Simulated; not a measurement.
Entries from a set of simulations; values are calculated unless marked as measured.

```xyz
2
Lattice="1.519 0.877 2.520 -1.519 0.877 2.520 0.000 -1.754 2.520" Properties=species:S:1:pos:R:3 pbc="T T T" subject="FeO (Wuestite): optical spectrum from first principles" method="DFT, PBE, plane-wave PAW, default files, scalar-relativistic, independent-particle optical response without local fields" program="unnamed code" settings="response mesh 10×10×10, line width 0.1 eV, cutoff 420 eV, Fermi-Dirac occupations, smearing width 0.05 eV, collinear spin, starting moments 3 0 μB" cost="1 run, 4.7 min in all on 4 threads of Intel Xeon at 2.50GHz (Skylake/Cascade Lake), shared host (the runs of this entry)" notes="The run is spin-polarised, with a total moment of 4.00 μB a cell (absolute 4.01). The program’s warnings: optics on partly filled bands. The Fermi-Dirac width of 0.05 eV acts as an electron temperature of 580 K in the carriers’ term. In the base run ε includes the program’s bounded estimate of what the bands above those summed add. The magnetic state comes from one start and need not be the lowest." main_peak_of_the_optical_conductivity_above_1_ev_first_axis="15.9 eV" drude_plasma_energy_first_axis="4.28 eV"
Fe    0.000    0.000    0.000
O     0.000    0.000    3.779
```

[Logs are printed without paths, hosts, clocks, repeated set-up lines and the standing remarks that a program may print on its own settings, such as how far it seeks lower states.]

[Hosts, paths, dates, database ids (printed as entryN), source tags and the programs' standing remarks are cut or masked in the printed files.]
